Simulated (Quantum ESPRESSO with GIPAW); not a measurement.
# YCl3: from the crystal structure to its NMR spectrum

Wanted: NMR shieldings for each site of YCl3.

Program: Quantum ESPRESSO with GIPAW 8.0dev (patched build). Level of theory: DFT, PBEsol, plane-wave PAW (pslibrary 1.0.0 recipes), scalar-relativistic, GIPAW; a patched development version of the program. Results are calculated unless marked as measured.

### 1. Set-up

It takes space group C2/m (No. 12, monoclinic). Conventional cell: a = 6.920 Å, b = 11.940 Å, c = 6.440 Å, α = 90.00°, β = 111.00°, γ = 90.00°. Nearest to Y lie 6 Cl at 2.63 Å. Cl has 2 Y at 2.63 Å nearest. Nearest to Cl lie 2 Y at 2.63 Å. Farther neighbours and most contacts between anions are not listed.

Coordinates:

```cif
data_structure
_symmetry_space_group_name_H-M 'C2/m'
_symmetry_Int_Tables_number 12
_cell_length_a 6.9200
_cell_length_b 11.9400
_cell_length_c 6.4400
_cell_angle_alpha 90.000
_cell_angle_beta 111.000
_cell_angle_gamma 90.000
_cell_volume 496.76
loop_
_atom_site_label
_atom_site_type_symbol
_atom_site_symmetry_multiplicity
_atom_site_Wyckoff_symbol
_atom_site_fract_x
_atom_site_fract_y
_atom_site_fract_z
_atom_site_occupancy
Y1 Y 4 g 0.50000 0.33352 0.00000 1
Cl1 Cl 8 j 0.23506 0.81566 0.75856 1
Cl2 Cl 4 i 0.79325 0.00000 0.75182 1
```

The cell is an entry of the Crystallography Open Database; it need not be the form that is stable at ambient conditions.

This structure had its atoms relaxed beforehand (DFT, PBEsol, plane-wave PAW (pslibrary 1.0.0 recipes), Quantum ESPRESSO with GIPAW), starting from the database entry, since shieldings follow bond lengths closely.

### 2. Self-consistent run

GIPAW is a response on top of the ground state, so the wavefunctions come first. Their errors pass straight into the induced current, hence the tight threshold. No empty states are asked for: the response is solved without them. The mesh has a spacing of 0.37 Å⁻¹ at most. The PAW files were made with ld1.x from the pslibrary 1.0.0 recipes, with GIPAW reconstruction switched on.

File run_scf.py:

```python
from ase import Atoms
from ase.calculators.espresso import Espresso, EspressoProfile

atoms = Atoms(
    ['Y', 'Y', 'Cl', 'Cl', 'Cl', 'Cl', 'Cl', 'Cl'],
    cell=[
        [3.46000000, -5.97000000, 0.00000000],
        [3.46000000, 5.97000000, 0.00000000],
        [-2.30788960, 0.00000000, 6.01225795],
    ],
    scaled_positions=[
        [0.16648479, 0.83351520, 0.00000000],
        [0.83351520, 0.16648479, 0.00000000],
        [0.41939289, 0.05072213, 0.75855586],
        [0.94927787, 0.58060711, 0.24144414],
        [0.58060711, 0.94927787, 0.24144414],
        [0.05072213, 0.41939289, 0.75855586],
        [0.79325231, 0.79325231, 0.75182056],
        [0.20674769, 0.20674769, 0.24817944],
    ],
    pbc=True,
)
atoms.calc = Espresso(
    profile=EspressoProfile(command='mpirun -np 4 pw.x -nk 4', pseudo_dir='./'),
    pseudopotentials={
        'Y': 'Y.pbesol-spn-kjpaw_psl.1.0.0-gipaw.UPF',
        'Cl': 'Cl.pbesol-n-kjpaw_psl.1.0.0-gipaw.UPF',
    },
    input_data={
        'control': {'calculation': 'scf', 'prefix': 'x', 'outdir': './tmp/'},
        'system': {'ecutwfc': 55, 'ecutrho': 330, 'nbnd': 32},
        'electrons': {'conv_thr': 1.0e-10, 'mixing_beta': 0.7, 'electron_maxstep': 100},
    },
    kpts=(3, 3, 3),
    koffset=(0, 0, 0),
)
print('energy', atoms.get_potential_energy(), 'eV')
```

ASE writes espresso.pwi from it and starts pw.x, whose log goes to espresso.pwo.

File espresso.pwi:

```
&CONTROL
   calculation      = 'scf'
   outdir           = './tmp/'
   prefix           = 'x'
   pseudo_dir       = './'
/
&SYSTEM
   nbnd             = 32
   ecutwfc          = 55
   ecutrho          = 330
   ntyp             = 2
   nat              = 8
   ibrav            = 0
/
&ELECTRONS
   electron_maxstep = 100
   conv_thr         = 1e-10
   mixing_beta      = 0.7
/
&IONS
/
&CELL
/
&FCP
/
&RISM
/
ATOMIC_SPECIES
Y 88.90584 Y.pbesol-spn-kjpaw_psl.1.0.0-gipaw.UPF
Cl 35.45 Cl.pbesol-n-kjpaw_psl.1.0.0-gipaw.UPF

K_POINTS automatic
3 3 3  0 0 0

CELL_PARAMETERS angstrom
3.46000000000000 -5.97000000000000 0.00000000000000
3.46000000000000 5.97000000000000 0.00000000000000
-2.30788960000000 0.00000000000000 6.01225795000000

ATOMIC_POSITIONS angstrom
Y 3.4599999654 3.9821715477 0.0000000000  
Y 3.4599999654 -3.9821715477 0.0000000000  
Cl -0.1240652111 -2.2009644372 4.5606334998  
Cl 4.7361756111 -2.2009644372 1.4516244502  
Cl 4.7361756111 2.2009644372 1.4516244502  
Cl -0.1240652111 2.2009644372 4.5606334998  
Cl 3.7541871337 0.0000000000 4.5201391388  
Cl 0.8579232663 -0.0000000000 1.4921188112
```

Launch:

```bash
python run_scf.py
```

The log of the run:

```text
Warning: card &CELL ignored
Warning: card &FCP ignored
Warning: card &RISM ignored

     using ibrav=0 with symmetry is DISCOURAGED, use correct ibrav instead

     bravais-lattice index     =            0
     lattice parameter (alat)  =      13.0395  a.u.
     unit-cell volume          =    1676.1568 (a.u.)^3
     number of atoms/cell      =            8
     number of atomic types    =            2
     number of electrons       =        64.00
     number of Kohn-Sham states=           32
     kinetic-energy cutoff     =      55.0000  Ry
     charge density cutoff     =     330.0000  Ry
     scf convergence threshold =      1.0E-10
     mixing beta               =       0.7000
     number of iterations used =            8  plain     mixing
     Exchange-correlation= SLA-PW-PSX-PSC
                           (   1   4  10   8   0   0   0)
[...]
Y                11.00    88.90584     Y ( 1.00)
     Cl                7.00    35.45000     Cl( 1.00)

      4 Sym. Ops., with inversion, found
[...]
number of k points=    10
[...]
Dense  grid:   169633 G-vectors     FFT dimensions: (  75,  75,  72)

     Smooth grid:    92363 G-vectors     FFT dimensions: (  64,  64,  60)

     Check: negative core charge=   -0.000002

     Initial potential from superposition of free atoms

     starting charge      63.9924, renormalised to      64.0000
     Starting wfcs are   50 randomized atomic wfcs

     Self-consistent Calculation

     iteration #  1     ecut=    55.00 Ry     beta= 0.70
     Davidson diagonalization with overlap
     ethr =  1.00E-02,  avg # of iterations =  1.0

     Threshold (ethr) on eigenvalues was too large:
     Diagonalizing with lowered threshold

     Davidson diagonalization with overlap
     ethr =  3.98E-04,  avg # of iterations =  2.0

     total energy              =   -1025.98248863 Ry
     estimated scf accuracy    <       0.24663304 Ry

     iteration #  2     ecut=    55.00 Ry     beta= 0.70
     Davidson diagonalization with overlap
     ethr =  3.85E-04,  avg # of iterations =  3.1

     total energy              =   -1026.05018793 Ry
     estimated scf accuracy    <       0.07520705 Ry

     iteration #  3     ecut=    55.00 Ry     beta= 0.70
[...]
total energy              =   -1026.06467157 Ry
     estimated scf accuracy    <       0.00225531 Ry

[...]
total energy              =   -1026.06589304 Ry
[...]
iteration # 10     ecut=    55.00 Ry     beta= 0.70
     Davidson diagonalization with overlap
     ethr =  9.40E-13,  avg # of iterations =  6.6

     total energy              =   -1026.06589304 Ry
     estimated scf accuracy    <          3.9E-09 Ry

     iteration # 11     ecut=    55.00 Ry     beta= 0.70
     Davidson diagonalization with overlap
     ethr =  9.40E-13,  avg # of iterations =  4.9

     End of self-consistent calculation
     [one-electron energies left out]

!    total energy              =   -1026.06589304 Ry
     total all-electron energy =    -19064.663021 Ry
     estimated scf accuracy    <          2.8E-11 Ry

     The total energy is the sum of the following terms:
     one-electron contribution =    -144.10321685 Ry
     hartree contribution      =      94.47138718 Ry
     xc contribution           =     -99.95875803 Ry
     ewald contribution        =    -217.43645087 Ry
     one-center paw contrib.   =    -659.03885448 Ry

     convergence has been achieved in  11 iterations
[...]
JOB DONE.
```

The job ended after 60 s (4 MPI ranks of Arm Neoverse V1, shared host; peak memory 1.2 GiB).

It converged in 11 cycles to an estimated accuracy of 3e-11 Ry, on 10 irreducible k-points.

### 3. Shieldings

A uniform field breaks periodicity, so gipaw.x applies it as a wave of small q and takes the limit. It solves for the first-order states, builds the induced current and gets the field at each nucleus by Biot–Savart; the PAW spheres add what the smooth waves miss near the nuclei. pawproj makes the reconstruction use the PAW data sets' own projectors.

File nmr.in:

```
&inputgipaw
  job = 'nmr'
  prefix = 'x'
  tmp_dir = './tmp/'
  restart_mode = 'from_scratch'
  verbosity = 'low'
  q_gipaw = 0.01
  spline_ps = .true.
  conv_threshold = 1.0d-11
  use_nmr_macroscopic_shape = .false.
  pawproj(1) = .true.
  pawproj(2) = .true.
/
```

Launch:

```bash
mpirun -np 4 gipaw.x -in nmr.in > nmr.out
```

The log of the run:

```text
[banner, memory and clock lines left out]
[a note of our patched build left out]

     Parallelizing q-star over 1 images

     IMPORTANT: XC functional enforced from input :
     Exchange-correlation= PBESOL
                           (   1   4  10   8   0   0   0)
     Any further DFT definition will be discarded
     Please, verify this is what you really want

     Check: negative core charge=   -0.000002
[...]
projs nearly linearly dependent: l=0  n1,n2= 1, 2  s=  0.99281050
[...]
alpha_pv=     80.8185 eV

     spline_ps is .false., expect some extrapolation errors

     q-space interpolation up to    66.00 Rydberg

     GIPAW job: nmr
     NMR macroscopic correction: no
[...]
Computing the magnetic susceptibility     isolve=0    ethr=  0.1000E-10
     Starting from scratch
     k-point #    1 of    10      pool #  1    cpu time:       1.7
[...]
End of magnetic susceptibility calculation

     f-sum rule (1st term):
           -71.2362         -0.0000         -0.0005
            -0.0000        -71.2354         -0.0000
            -0.0006          0.0000        -71.2307

     f-sum rule (2nd term):
            -0.9411         -0.0000         -0.0001
            -0.0000         -0.9414         -0.0000
            -0.0001          0.0000         -0.9462

     f-sum rule (should be   -72.1743):
           -72.1773         -0.0000         -0.0006
            -0.0000        -72.1768         -0.0000
            -0.0007          0.0000        -72.1768

[... susceptibilities left out ...]
     Contributions to the NMR chemical shifts: -------------------------------

     Macroscopic shape contribution in ppm:                    0.00
             0.0000          0.0000          0.0000
             0.0000          0.0000          0.0000
             0.0000          0.0000          0.0000

     Core contribution in ppm:

     Atom  1  Y   pos: (  0.501436  0.577111  0.000000)  core sigma:        3553.05
     Atom  2  Y   pos: (  0.501436 -0.577111  0.000000)  core sigma:        3553.05
     Atom  3  Cl  pos: ( -0.017980 -0.318972  0.660944)  core sigma:        1049.87
     Atom  4  Cl  pos: (  0.686384 -0.318972  0.210375)  core sigma:        1049.87
     Atom  5  Cl  pos: (  0.686384  0.318972  0.210375)  core sigma:        1049.87
     Atom  6  Cl  pos: ( -0.017980  0.318972  0.660944)  core sigma:        1049.87
     Atom  7  Cl  pos: (  0.544071  0.000000  0.655075)  core sigma:        1049.87
     Atom  8  Cl  pos: (  0.124333 -0.000000  0.216243)  core sigma:        1049.87

     Bare contribution in ppm:

     Atom  1  Y   pos: (  0.501436  0.577111  0.000000)  bare sigma:          30.39
[...]
Atom  2  Y   pos: (  0.501436 -0.577111  0.000000)  bare sigma:          30.39
[...]
Atom  3  Cl  pos: ( -0.017980 -0.318972  0.660944)  bare sigma:          46.49
[...]
Atom  4  Cl  pos: (  0.686384 -0.318972  0.210375)  bare sigma:          46.49
[...]
Atom  5  Cl  pos: (  0.686384  0.318972  0.210375)  bare sigma:          46.49
[...]
Atom  6  Cl  pos: ( -0.017980  0.318972  0.660944)  bare sigma:          46.49
[...]
Atom  7  Cl  pos: (  0.544071  0.000000  0.655075)  bare sigma:          46.50
[...]
Atom  8  Cl  pos: (  0.124333 -0.000000  0.216243)  bare sigma:          46.50
[...]
Diamagnetic contribution in ppm:

     Atom  1  Y   pos: (  0.501436  0.577111  0.000000)  dia sigma:         -28.20
[...]
Atom  2  Y   pos: (  0.501436 -0.577111  0.000000)  dia sigma:         -28.20
[...]
Atom  3  Cl  pos: ( -0.017980 -0.318972  0.660944)  dia sigma:          -8.01
[...]
Atom  4  Cl  pos: (  0.686384 -0.318972  0.210375)  dia sigma:          -8.01
[...]
Atom  5  Cl  pos: (  0.686384  0.318972  0.210375)  dia sigma:          -8.01
[...]
Atom  6  Cl  pos: ( -0.017980  0.318972  0.660944)  dia sigma:          -8.01
[...]
Atom  7  Cl  pos: (  0.544071  0.000000  0.655075)  dia sigma:          -8.01
[...]
Atom  8  Cl  pos: (  0.124333 -0.000000  0.216243)  dia sigma:          -8.01
[...]
Paramagnetic contribution in ppm:

     Atom  1  Y   pos: (  0.501436  0.577111  0.000000)  para sigma:       -2427.00
[...]
Atom  2  Y   pos: (  0.501436 -0.577111  0.000000)  para sigma:       -2427.00
[...]
Atom  3  Cl  pos: ( -0.017980 -0.318972  0.660944)  para sigma:        -707.63
[...]
Atom  4  Cl  pos: (  0.686384 -0.318972  0.210375)  para sigma:        -707.63
[...]
Atom  5  Cl  pos: (  0.686384  0.318972  0.210375)  para sigma:        -707.63
[...]
Atom  6  Cl  pos: ( -0.017980  0.318972  0.660944)  para sigma:        -707.63
[...]
Atom  7  Cl  pos: (  0.544071  0.000000  0.655075)  para sigma:        -708.40
[...]
Atom  8  Cl  pos: (  0.124333 -0.000000  0.216243)  para sigma:        -708.40
[...]
Paramagnetic US occ-occ contribution in ppm:

     Atom  1  Y   pos: (  0.501436  0.577111  0.000000)  para_oo sigma:          -4.88
[...]
Atom  2  Y   pos: (  0.501436 -0.577111  0.000000)  para_oo sigma:          -4.88
[...]
Atom  3  Cl  pos: ( -0.017980 -0.318972  0.660944)  para_oo sigma:           0.81
[...]
Atom  4  Cl  pos: (  0.686384 -0.318972  0.210375)  para_oo sigma:           0.81
[...]
Atom  5  Cl  pos: (  0.686384  0.318972  0.210375)  para_oo sigma:           0.81
[...]
Atom  6  Cl  pos: ( -0.017980  0.318972  0.660944)  para_oo sigma:           0.81
[...]
Atom  7  Cl  pos: (  0.544071  0.000000  0.655075)  para_oo sigma:           0.84
[...]
Atom  8  Cl  pos: (  0.124333 -0.000000  0.216243)  para_oo sigma:           0.84
[...]
Paramagnetic US L_R Q_R contribution in ppm:

     Atom  1  Y   pos: (  0.501436  0.577111  0.000000)  para_lq sigma:         987.50
[...]
Atom  2  Y   pos: (  0.501436 -0.577111  0.000000)  para_lq sigma:         987.50
[...]
Atom  3  Cl  pos: ( -0.017980 -0.318972  0.660944)  para_lq sigma:         161.95
[...]
Atom  4  Cl  pos: (  0.686384 -0.318972  0.210375)  para_lq sigma:         161.95
[...]
Atom  5  Cl  pos: (  0.686384  0.318972  0.210375)  para_lq sigma:         161.95
[...]
Atom  6  Cl  pos: ( -0.017980  0.318972  0.660944)  para_lq sigma:         161.95
[...]
Atom  7  Cl  pos: (  0.544071  0.000000  0.655075)  para_lq sigma:         162.11
[...]
Atom  8  Cl  pos: (  0.124333 -0.000000  0.216243)  para_lq sigma:         162.11
[...]
Total NMR chemical shifts in ppm: ---------------------------------------
     (adopting the Simpson convention for anisotropy and asymmetry)-----------

     Atom  1  Y   pos: (  0.501436  0.577111  0.000000)  Total sigma:        2110.87
          2146.0023          0.0000          4.5056
             0.0000       2149.7804          0.0000
             4.3732          0.0000       2036.8298

     Y       1    anisotropy:   -111.33    eta:    0.0485
[...]
Atom  2  Y   pos: (  0.501436 -0.577111  0.000000)  Total sigma:        2110.87
[... its tensor is left out ...]
     Atom  3  Cl  pos: ( -0.017980 -0.318972  0.660944)  Total sigma:         543.48
           576.9926        -51.9005        -18.3184
           -53.7470        513.8279        -28.3063
            -7.2320        -14.7884        539.6263

     Cl      3    anisotropy:   -103.82    eta:    0.8342
[...]
Atom  4  Cl  pos: (  0.686384 -0.318972  0.210375)  Total sigma:         543.48
[... its tensor is left out ...]
     Atom  5  Cl  pos: (  0.686384  0.318972  0.210375)  Total sigma:         543.48
[... its tensor is left out ...]
     Atom  6  Cl  pos: ( -0.017980  0.318972  0.660944)  Total sigma:         543.48
[... its tensor is left out ...]
     Atom  7  Cl  pos: (  0.544071  0.000000  0.655075)  Total sigma:         542.91
           476.6078          0.0000         44.7627
            -0.0000        614.6739          0.0000
            23.5123          0.0000        537.4388

     Cl      7    anisotropy:   -122.41    eta:    0.7589
[...]
Atom  8  Cl  pos: (  0.124333 -0.000000  0.216243)  Total sigma:         542.91
[... its tensor is left out ...]
```

Wall time 9 min (4 MPI ranks); peak memory 0.71 GiB; 36 min of CPU time.

(Continued in part 2 of 2.)

[Banner, clock, file and message-heading lines were taken out of the pw.x and gipaw.x logs.]

[Logs are printed without paths, hosts, clocks, repeated set-up lines and the standing remarks that a program may print on its own settings, such as how far it seeks lower states.]

[Hosts, paths, dates, database ids (printed as entryN), source tags and the programs' standing remarks are cut or masked in the printed files.]

[Where no reference line passes its bar on scatter, no shift is given, so a measured shift of this compound may stand uncompared.]
